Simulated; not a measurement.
# YOF (P4/nmm): the host for defect calculations

Aim: the runs on the perfect crystal YOF (P4/nmm) that a defect calculation needs first.

Calculated with an electronic-structure code; plane-wave PAW DFT, PBEsol; relaxation of the host's cell and atoms; PAW set soft_1, in the first sound run; inputs show where later runs differ.

### Step 1. Set-up

The structure is tetragonal, space group P4/nmm (No. 129). Conventional cell: a = 3.832 Å, b = 3.832 Å, c = 5.447 Å, α = 90.00°, β = 90.00°, γ = 90.00°. Y has 4 O at 2.24 Å and 4 F at 2.48 Å nearest. O has 4 Y at 2.24 Å nearest. Nearest to F lie 4 Y at 2.48 Å. Farther neighbours and most contacts between anions are not listed.

### Step 2. Host cell relaxation

Lattice and positions are set free, within the symmetry that the program keeps.

Input file cell/input.yaml:

```yaml
crystal:
  lattice:
    - [3.832269, 0.0, 0.0]
    - [0.0, 3.832269, 0.0]
    - [0.0, 0.0, 5.4466588]
  atoms:
    - { symbol: "Y", position: [0.5, 0.0, 0.71147552] }
    - { symbol: "Y", position: [0.0, 0.5, 0.28852448] }
    - { symbol: O, position: [0.0, 0.0, 0.5] }
    - { symbol: O, position: [0.5, 0.5, 0.5] }
    - { symbol: F, position: [0.5, 0.5, 0.0] }
    - { symbol: F, position: [0.0, 0.0, 0.0] }
basis:
  ecutwfc: 420
  xc_grid: 2
hamiltonian:
  xc: pbesol
  pseudopotentials: { kind: paw, paw: { folder: soft_1 }, xc_functional: pbe }
kpoints:
  mp_grid: { grid: [7, 7, 5] }
scf:
  occupations: { method: fixed }
  max_iter: 100
relax:
  f_tol: 0.005
  max_steps: 60
  cell: {}
output:
  forces: true
  stress: true
checkpoint:
  write: "../cell.run"
  compress: false
  write_wavefunctions: false
  write_every: 100000
```

Launch:

```sh
> dft run input.yaml --threads 8 --pin off --max-ram 15073MiB --backend cpu --events-out ev --progress --plain --runs-dir out
```

Numbers of over 12 decimals in the logs are rounded to 6 here.

The log of the run:

```text
[... repeated set-up lines and file paths are left out, and long positions are rounded to six places ...]
Engine: dft, aarch64-unknown-linux-gnu
Pseudopotentials: kind: paw
Pseudopotential: Y, paw, valence charge 11, recommended cutoff 420 eV (normal), soft_1/Y.paw
Pseudopotential: O, paw, valence charge 6, recommended cutoff 420 eV (normal), soft_1/O.paw
Pseudopotential: F, paw, valence charge 7, recommended cutoff 420 eV (normal), soft_1/F.paw
Functional definition: PBEsol
  exchange = pbesol_x
  correlation = pbesol_c
Crystal: 6 atoms, lattice volume = 79.991 Å³
Basis set: ecut = 420 eV, 1539 PW (Γ), exchange–correlation on 54×54×80 points (8 copies of the dense FFT grid, shifted against one another)
Bands: 30, of which v1, the nominal top of the filled ones, is band 24 counted from 1 (23 counted from 0)
Symmetry: 16 space group operations
Space group: P4/nmm (ITA 129), of the structure as read, at distance tolerance 4.3e-5 Å
k-points: 30 of 245
Non-local potential: Y, projectors of the file, l = 0: 3, l = 1: 2, l = 2: 2, l = 3: 1
Non-local potential: O, projectors of the file, l = 0: 2, l = 1: 2, l = 2: 1
Non-local potential: F, projectors of the file, l = 0: 2, l = 1: 2, l = 2: 1
PAW form: soft (Blöchl's): semilocal exchange-correlation on the pseudo side does not see the compensation charge
PAW frozen core: Y, regenerated for the run's functional, and the local potential with it (the file was generated under x = pbe(κ = 0.804, μ = 0.219515), c = pbe(β = 0.066725))
PAW frozen core: O, regenerated for the run's functional, and the local potential with it (the file was generated under x = pbe(κ = 0.804, μ = 0.219515), c = pbe(β = 0.066725))
PAW frozen core: F, regenerated for the run's functional, and the local potential with it (the file was generated under x = pbe(κ = 0.804, μ = 0.219515), c = pbe(β = 0.066725))
PAW one-centre angular grid: Y, 590 points (default); XC on 64 Gauss nodes
PAW one-centre angular grid: O, 110 points (default); XC on 64 Gauss nodes
PAW one-centre angular grid: F, 110 points (default); XC on 64 Gauss nodes
Initial density: superposition of atomic densities (chi_scale 0.1, normalization cell, long waves kept (reshape's long-wave potential 0.13 eV rms))
Initial wavefunctions: pseudopotential atomic-orbital guess
Functional: x = pbesol(κ = 0.804, μ = 0.123457), c = pbesol(β = 0.046)
SCF iter   1: F=—  HF=-10336.383885 eV  |F-HF|=—  |Δ(HF+E_count)|=         —  Δρ=2.29e-1  dr2=5.23e1  ethr=3.10e-3  ⟨swp⟩=4.7  Hψ=3361  notcnv=0  defer=97
preconditioner: auto → Resta (q_TF=auto, 2.506 Å⁻¹)  ε∞=4.1  [insulator: Δε(μ)=0.616 eV  Ē_g=15.737 eV  n_scr=20 (ndim 8)  ℏωp=27.5 eV  f_vac=0.000  ε∞_Penn≈4.1]
SCF iter   2: F=—  HF=-10327.852635 eV  |F-HF|=—  |Δ(HF+E_count)|=    8.53e0  Δρ=1.23e-1  dr2=6.88e0  ethr=3.10e-3  ⟨swp⟩=4.0  Hψ=2582  notcnv=0  defer=79
SCF iter   3: F=—  HF=-10326.196683 eV  |F-HF|=—  |Δ(HF+E_count)|=    1.66e0  Δρ=3.48e-2  dr2=1.49e0  ethr=3.10e-3  ⟨swp⟩=2.0  Hψ=1873  notcnv=0  defer=47
automatic band count: iteration 3 solves 29 bands in place of 30: the levels show a gap, and the empty bands left out lie too high to hold charge; the band table lists the bands solved (type scf.n_extra_bands for more)
SCF iter   4: F=—  HF=-10325.726878 eV  |F-HF|=—  |Δ(HF+E_count)|=   4.70e-1  Δρ=1.61e-2  dr2=3.15e-1  ethr=3.10e-3  ⟨swp⟩=2.7  Hψ=1820  notcnv=0  defer=73
SCF iter   5: F=—  HF=-10325.635797 eV  |F-HF|=—  |Δ(HF+E_count)|=   9.11e-2  Δρ=4.48e-3  dr2=1.57e-2  ethr=6.56e-4  ⟨swp⟩=3.0  Hψ=1328  notcnv=0  defer=56
automatic band count: iteration 5 solves 28 bands in place of 29: the levels show a gap, and the empty bands left out lie too high to hold charge; the band table lists the bands solved (type scf.n_extra_bands for more)
SCF iter   6: F=—  HF=-10325.636799 eV  |F-HF|=—  |Δ(HF+E_count)|=   1.00e-3  Δρ=3.55e-3  dr2=9.08e-3  ethr=3.27e-5  ⟨swp⟩=2.5  Hψ=1581  notcnv=0  defer=59
SCF iter   7: F=—  HF=-10325.635092 eV  |F-HF|=—  |Δ(HF+E_count)|=   1.71e-3  Δρ=3.84e-4  dr2=9.11e-5  ethr=1.89e-5  ⟨swp⟩=2.1  Hψ=1324  notcnv=0  defer=60
SCF iter   8: F=—  HF=-10325.635197 eV  |F-HF|=—  |Δ(HF+E_count)|=   1.05e-4  Δρ=7.98e-5  dr2=4.55e-6  ethr=1.90e-7  ⟨swp⟩=2.5  Hψ=1502  notcnv=0  defer=60
SCF iter   9: F=—  HF=-10325.635203 eV  |F-HF|=—  |Δ(HF+E_count)|=   6.72e-6  Δρ=1.43e-5  dr2=2.01e-7  ethr=9.48e-9  ⟨swp⟩=2.0  Hψ=1342  notcnv=0  defer=60
SCF iter  10: F=-10325.635204 eV  HF=-10325.635204 eV  |F-HF|=7.67e-9  |Δ(HF+E_count)|=   2.51e-7  Δρ=2.29e-6  dr2=4.59e-9  ethr=2.08e-10  ⟨swp⟩=4.0  Hψ=2950  notcnv=0
SCF 1 converged in 10 iterations: F = -10325.635204 eV  dr2 = 4.59e-9
  greatest PAW one-centre occupation: 0.993 electrons in one spin orbital (limit 2), on the Y atom at site 1 (counted from 0), in its partial waves of l = 0
relax step   1: F+E_penalty+E_count = -10325.63520374 eV  Δ(F+E_penalty+E_count) = +0.000e0 eV  max|allowed force component| = 1.579e-1 eV/Å  Δτ_max = 0.0000 Å  P = -2.274 GPa  Ω = 79.991 Å³  (10 SCF iters, dr2 threshold 1.00e-7 eV, accepted)
[... the SCF cycles and remarks between the steps are left out from here to the last step ...]
relax step   2: F+E_penalty+E_count = -10325.64683643 eV  Δ(F+E_penalty+E_count) = -1.163e-2 eV  max|allowed force component| = 6.239e-2 eV/Å  Δτ_max = 0.0017 Å  P = +0.766 GPa  Ω = 78.397 Å³  energy of the carried Pulay correction = +3.650e-3 eV  (6 SCF iters, dr2 threshold 6.00e-7 eV, accepted)
relax step   3: F+E_penalty+E_count = -10325.64689920 eV  Δ(F+E_penalty+E_count) = -6.277e-5 eV  max|allowed force component| = 3.893e-3 eV/Å  Δτ_max = 0.0008 Å  P = -0.018 GPa  Ω = 78.785 Å³  energy of the carried Pulay correction = +2.756e-3 eV  (6 SCF iters, dr2 threshold 6.00e-7 eV, accepted)
relax step   4: F+E_penalty+E_count = -10325.64439014 eV  Δ(F+E_penalty+E_count) = +2.509e-3 eV  max|allowed force component| = 3.922e-3 eV/Å  Δτ_max = 0.0000 Å  P = -0.086 GPa  Ω = 78.785 Å³  stress off target by 8.60e-2 GPa  SCF on the basis re-selected at this cell (its energy is not comparable with the rows above)  (6 SCF iters)
relax step   5: F+E_penalty+E_count = -10325.64450965 eV  Δ(F+E_penalty+E_count) = -1.195e-4 eV  max|allowed force component| = 1.085e-3 eV/Å  Δτ_max = 0.0001 Å  P = -0.001 GPa  Ω = 78.738 Å³  energy of the carried Pulay correction = +1.075e-4 eV  (5 SCF iters, dr2 threshold 1.85e-8 eV, accepted)
iter 1 solved again at ethr=1.59e-8 eV; its pass at ethr=3.10e-3 eV (dr2=7.61e-6 eV) is discarded
SCF iter   1: F=—  HF=-10325.644435 eV  |F-HF|=—  |Δ(HF+E_count)|=         —  Δρ=4.29e-6  dr2=9.24e-9  ethr=1.59e-8  ⟨swp⟩=3.3  Hψ=5880  notcnv=0  defer=120
SCF iter   2: F=—  HF=-10325.644438 eV  |F-HF|=—  |Δ(HF+E_count)|=   2.89e-6  Δρ=2.37e-6  dr2=2.42e-9  ethr=1.92e-11  ⟨swp⟩=2.5  Hψ=1552  notcnv=0  defer=59
SCF iter   3: F=—  HF=-10325.644438 eV  |F-HF|=—  |Δ(HF+E_count)|=   2.70e-9  Δρ=1.03e-6  dr2=9.46e-10  ethr=5.03e-12  ⟨swp⟩=2.0  Hψ=1234  notcnv=0  defer=58
SCF iter   4: F=—  HF=-10325.644438 eV  |F-HF|=—  |Δ(HF+E_count)|=  7.02e-10  Δρ=3.83e-7  dr2=9.56e-11  ethr=1.97e-12  ⟨swp⟩=2.0  Hψ=1259  notcnv=0  defer=58
SCF iter   5: F=-10325.644438 eV  HF=-10325.644438 eV  |F-HF|=2.18e-11  |Δ(HF+E_count)|=  1.13e-10  Δρ=1.88e-7  dr2=1.92e-11  ethr=1.00e-12  ⟨swp⟩=4.0  Hψ=2820  notcnv=0
SCF 6 converged in 5 iterations: F = -10325.644438 eV  dr2 = 1.92e-11
relax step   6: F+E_penalty+E_count = -10325.64443813 eV  Δ(F+E_penalty+E_count) = +7.151e-5 eV  max|allowed force component| = 1.036e-3 eV/Å  Δτ_max = 0.0000 Å  P = -0.002 GPa  Ω = 78.738 Å³  stress off target by 5.65e-3 GPa  SCF on the basis re-selected at this cell (its energy is not comparable with the rows above)  (5 SCF iters)
basis re-selected at this cell: Δ(F+E_penalty+E_count) = +7.151e-5 eV, ΔP = -0.001 GPa vs the last step (what re-selecting the basis moved, of the pressure what is left beyond the Pulay correction that the steps carried, after the strain that the cell walked [...]
SCF converged after 5 iterations
Free energy (F): -10325.644438 eV
Harris-Foulkes:  -10325.644438 eV  (|F-HF|=2.18e-11)
Internal energy: -10325.644438 eV  (E = F + TS)
E sigma→0 (E₀):  -10325.644438 eV
Fermi energy:    8.366088 eV
--- Per-component energies (eV) ---
  E_band       = -209.236713
  E_kinetic    = 1370.599335
  E_local      = -2738.109283  (includes V_loc(G=0)·N_el)
  E_nonlocal   = 334.471377
  E_hartree    = 963.925136
  E_xc         = -653.222474
  E_vxc        = -794.513873  (∫ρ·V_xc dr)
  E_paw        = -6236.840624  (= ΣΔE_a)
  E_vpaw       = -309.537490  (= ΣTr[D̂ρ^β])
  E_aug_tail   = 0.002972  (compensation charges beyond the density's cutoff)
  E_ewald      = -3366.923884
  E_core_change = 0.453008  (= ΣΔE_core)
  E_smearing   = -0.000000  (= −TS)
  E_closure    = 0.000000  (closes the sum)
  Σ components = -10325.644438   (vs F -10325.644438, Δ=0.00e0)
--- Forces (eV/Å), atoms counted from 1 ---
  atom   1  Y      0.00000000     0.00000000    -0.00103554
  atom   2  Y     -0.00000000     0.00000000     0.00103554
  atom   3  O     -0.00000000     0.00000000     0.00000000
  atom   4  O      0.00000000    -0.00000000    -0.00000000
  atom   5  F      0.00000000    -0.00000000    -0.00000000
  atom   6  F     -0.00000000     0.00000000     0.00000000
  max |Σ_I F_I| component: 2.43e-17 eV/Å
--- Stress (GPa, compression-positive) ---
       -0.005652      -0.000000       0.000000
       -0.000000      -0.005652       0.000000
        0.000000       0.000000       0.005654
  P = ⅓ Tr σ = -0.0019 GPa (-0.019 kbar)
--- Relaxed structure (4 steps of the walk, 4 accepted, 2 SCFs on fresh bases) ---
  F+E_penalty+E_count = -10325.64443813 eV   max|allowed force component| = 1.036e-3 eV/Å   (the final SCF, on the basis selected at the relaxed cell)
  cell:  # Å, volume = 78.7379 Å³
    - [3.810912, 0, 0]
    - [0, 3.810912, 0]
    - [0, 0, 5.421578]
  atoms:
    - { symbol: Y, position: [0.500000, 0, 0.711339] }
    - { symbol: Y, position: [0, 0.500000, 0.288661] }
    - { symbol: O, position: [0, 0, 0.500000] }
    - { symbol: O, position: [0.500000, 0.500000, 0.500000] }
    - { symbol: F, position: [0.500000, 0.500000, 0] }
    - { symbol: F, position: [0, 0, 0] }
```

Elapsed: 3.8 s, on 8 threads of Arm Neoverse V1, shared host; peak memory 0.38 GiB.

Step by step:

```
step  energy less that of the first step (eV)  largest force component (eV/Å)  pressure (GPa)  volume (Å³)
   1                                   0.0000                          0.1579           -2.27        79.99
   2                                  -0.0116                          0.0624            0.77        78.40
   3                                  -0.0117                          0.0039           -0.02        78.78
   4                                  -0.0092                          0.0039           -0.09        78.78
   5                                  -0.0093                          0.0011            0.00        78.74
  6*                                  -0.0092                          0.0010            0.00        78.74
```

Relaxation steps marked * repeat the geometry before them on a plane-wave basis chosen anew for their cell, so energy and pressure can jump there. The log counts 2 steps on a newly chosen plane-wave basis, not all of them marked here; energy and pressure can jump at such steps.

The run keeps the 16 symmetry operations that it works with, so distortions that break them were not tested.

```csv
"conventional cell, symmetrised",before,after,change
a (Å),3.832,3.811,-0.6 %
b (Å),3.832,3.811,-0.6 %
c (Å),5.447,5.422,-0.5 %
volume (Å³/atom),13.33,13.12,-1.6 %
```

The relaxed structure:

```
Y O F
1.0
     3.81091    0.00000    0.00000
     0.00000    3.81091    0.00000
     0.00000    0.00000    5.42158
Y O F
2 2 2
Direct
  0.50000 0.00000 0.71134
  0.00000 0.50000 0.28866
  0.00000 0.00000 0.50000
  0.50000 0.50000 0.50000
  0.50000 0.50000 0.00000
  0.00000 0.00000 0.00000
```

Numbers from this step:

| Quantity | Value |
| --- | --- |
| pressure | -0.001883 GPa |

The relaxation ends with a largest force component of 0.0010 eV/Å and a pressure of 0.00 GPa.

### Step 3. Dielectric tensors of the host

The response to a uniform electric field gives the electronic dielectric tensor.

This step: plane-wave PAW DFPT, PBEsol; dielectric tensors, Born charges and zone-centre modes of the host; PAW set soft_1.

Input file eps/input.yaml:

```yaml
crystal:
  lattice:
    - [3.8109124793, 0.0, 0.0]
    - [0.0, 3.8109124793, 0.0]
    - [0.0, 0.0, 5.4215783913]
  atoms:
    - { symbol: "Y", position: [0.5, 0.0, 0.7113391483] }
    - { symbol: "Y", position: [0.0, 0.5, 0.2886608517] }
    - { symbol: O, position: [0.0, 0.0, 0.5] }
    - { symbol: O, position: [0.5, 0.5, 0.5] }
    - { symbol: F, position: [0.5, 0.5, 0.0] }
    - { symbol: F, position: [0.0, 0.0, 0.0] }
basis:
  ecutwfc: 420
hamiltonian:
  xc: pbesol
  pseudopotentials: { kind: paw, paw: { folder: soft_1 }, xc_functional: pbe }
kpoints:
  mp_grid: { grid: [6, 6, 5] }
scf:
  occupations: { method: fixed }
  max_iter: 100
phonons:
  method: dfpt
  dielectric: true
  rigid_motions: translations
```

The log of the run:

```text
[...]
Crystal: 6 atoms, lattice volume = 78.738 Å³
Basis set: ecut = 420 eV, 1523 PW (Γ), exchange–correlation on 60×60×80 points (8 copies of the dense FFT grid, shifted against one another)
Bands: 30, of which v1, the nominal top of the filled ones, is band 24 counted from 1 (23 counted from 0)
Symmetry: 16 space group operations
k-points: 64 of 180 (irreducible under 2 space group operations, time reversal used)
[...]
SCF iter   1: F=—  HF=-10336.427903 eV  |F-HF|=—  |Δ(HF+E_count)|=         —  Δρ=2.30e-1  dr2=5.17e1  ethr=3.10e-3  ⟨swp⟩=4.7  Hψ=7242  notcnv=0  defer=211
[...]
SCF iter  12: F=-10325.644341 eV  HF=-10325.644341 eV  |F-HF|=3.09e-11  |Δ(HF+E_count)|=  5.53e-10  Δρ=1.09e-7  dr2=1.26e-11  ethr=1.00e-12  ⟨swp⟩=13.3  Hψ=12275  notcnv=0
SCF 1 converged in 12 iterations: F = -10325.644341 eV  dr2 = 1.26e-11
[...]
NSCF: frozen V_eff on 4 k-points
DFPT response loops at Γ: preconditioner auto → none (the input reference at scf.mixing.eps_inf says where Resta's filter doesn't serve); β = 0.50; Broyden in place of MSR1
SCF converged after 12 iterations
Free energy (F): -10325.644341 eV
[...]
Internal energy: -10325.644341 eV  (E = F + TS)
E sigma→0 (E₀):  -10325.644341 eV
Fermi energy:    8.340417 eV
[...]
--- Band table (eV; the first three rows and the last of 64) ---
[...]
[... further k-points left out ...]
--- Phonons (Γ-DFPT): 6 representative perturbations + reference, on 64 of 180 k-points (Σ response iterations 21) ---
  k mesh reduced under 2 symmetry operations, with k and −k counted as one. Each operation leaves every solved perturbation unchanged. A smaller set is not considered because the run solves the response to a homogeneous field
  ASR residual: 1.182e-5 → 0.000e0 eV/Å²; symmetrization residual: 5.210e-6 eV/Å²
  ASR residual per site (eV/Å²): 1.04e-5 1.04e-5 5.12e-6 5.12e-6 1.18e-5 1.18e-5
  Γ frequencies (cm⁻¹): 0.00 0.00 0.00 131.12 131.12 158.35 158.35 160.55 261.00 288.14 300.32 300.32 361.39 361.39 418.78 533.91 533.91 540.54
  ε∞ (high-frequency dielectric tensor):
        3.614636    -0.000000     0.000000
        0.000000     3.614636     0.000000
        0.000000     0.000000     3.131616
  ε⁰ (static dielectric tensor: ions relaxed, cell fixed):
       17.242334    -0.000000    -0.000000
       -0.000000    17.242334     0.000000
       -0.000000     0.000000     9.831279
  ε⁰ − ε∞ (ionic part):
       13.627698    -0.000000    -0.000000
       -0.000000    13.627698     0.000000
       -0.000000     0.000000     6.699663
  softest optical mode at Γ: 131.12 cm⁻¹; the repairs (sum rule, projections) moved no ω² at Γ by more than (1.33 cm⁻¹)²
  Born effective charges Z* (e; rows j = field, columns β = displacement):
    site 0:
         3.90863    0.00000   -0.00000
        -0.00000    3.90863    0.00000
         0.00000    0.00000    3.27542
    site 1:
         3.90863    0.00000    0.00000
        -0.00000    3.90863   -0.00000
         0.00000   -0.00000    3.27542
    site 2:
        -2.65221   -0.00000    0.00000
         0.00000   -2.65221    0.00000
         0.00000    0.00000   -1.63405
    site 3:
        -2.65221   -0.00000    0.00000
         0.00000   -2.65221    0.00000
        -0.00000   -0.00000   -1.63405
    site 4:
        -1.25641    0.00000    0.00000
         0.00000   -1.25641    0.00000
         0.00000    0.00000   -1.64137
    site 5:
        -1.25641    0.00000    0.00000
         0.00000   -1.25641    0.00000
         0.00000    0.00000   -1.64137
  Z* charge neutrality: 2.252e-5 e pre-enforcement
  k-mesh period / interband length: 22.9 Å / 1.11 Å = 20.60 at k = (0.0000, 0.0000, 0.0000), direct gap 5.289 eV — 14 or more, which is no proof of convergence
  optical modes at Γ without the LO–TO term, one row a degenerate level:
      ω (cm⁻¹)  modes    IR ((D/Å)²/amu)
        131.12      2            10.2048
        158.35      2             0.0000
        160.55      1             0.0000
        261.00      1            15.9478
        288.14      1             0.0000
        300.32      2             0.0000
        361.39      2            53.8946
        418.78      1             0.0000
        533.91      2             0.0000
        540.54      1             3.8641
  optical modes at Γ + LO–TO along q̂ = [1.0000, 0.0000, 0.0000]:
      ω (cm⁻¹)  modes    IR ((D/Å)²/amu)
        131.12      1             5.1024
        158.35      2             0.0000
        160.55      1             0.0000
[...]
optical modes at Γ + LO–TO along q̂ = [0.0000, 1.0000, 0.0000]:
      ω (cm⁻¹)  modes    IR ((D/Å)²/amu)
[...]
540.54      1             3.8641
        598.38      1            31.5288
  optical modes at Γ + LO–TO along q̂ = [0.0000, 0.0000, 1.0000]:
      ω (cm⁻¹)  modes    IR ((D/Å)²/amu)
        131.12      2            10.2048
        158.35      2             0.0000
        160.55      1             0.0000
        288.14      1             0.0000
        300.32      2             0.0000
        361.39      2            53.8946
        418.78      1             8.0057
        418.78      1             0.0000
        533.91      2             0.0000
        596.91      1            11.8062
```

Wall time 26 s (8 threads); peak memory 0.85 GiB.

Reading the cycles: dr2 is the Hartree energy of the density residual (eV), the measure of convergence; HF is the Harris–Foulkes estimate of the energy, which meets the free energy F at convergence.

Electronic dielectric tensor:

```
3.61 0.00 0.00
0.00 3.61 0.00
0.00 0.00 3.13
```

Static dielectric tensor:

```
17.24  0.00  0.00
 0.00 17.24  0.00
 0.00  0.00  9.83
```

The principal values of the electronic dielectric tensor are 3.13, 3.61 and 3.61. The principal values of the static dielectric tensor are 9.83, 17.24 and 17.24.

(Continued in part 2 of 2.)

[Logs are printed without paths, hosts, clocks, repeated set-up lines and the standing remarks that a program may print on its own settings, such as how far it seeks lower states.]

[Hosts, paths, dates, database ids (printed as entryN), source tags and the programs' standing remarks are cut or masked in the printed files.]

[Runs of the host that timed out are not shown.]

[For some hosts the program warned that the k-mesh of the response run may be too coarse for force constants and the static dielectric constant; such warnings are not always shown.]
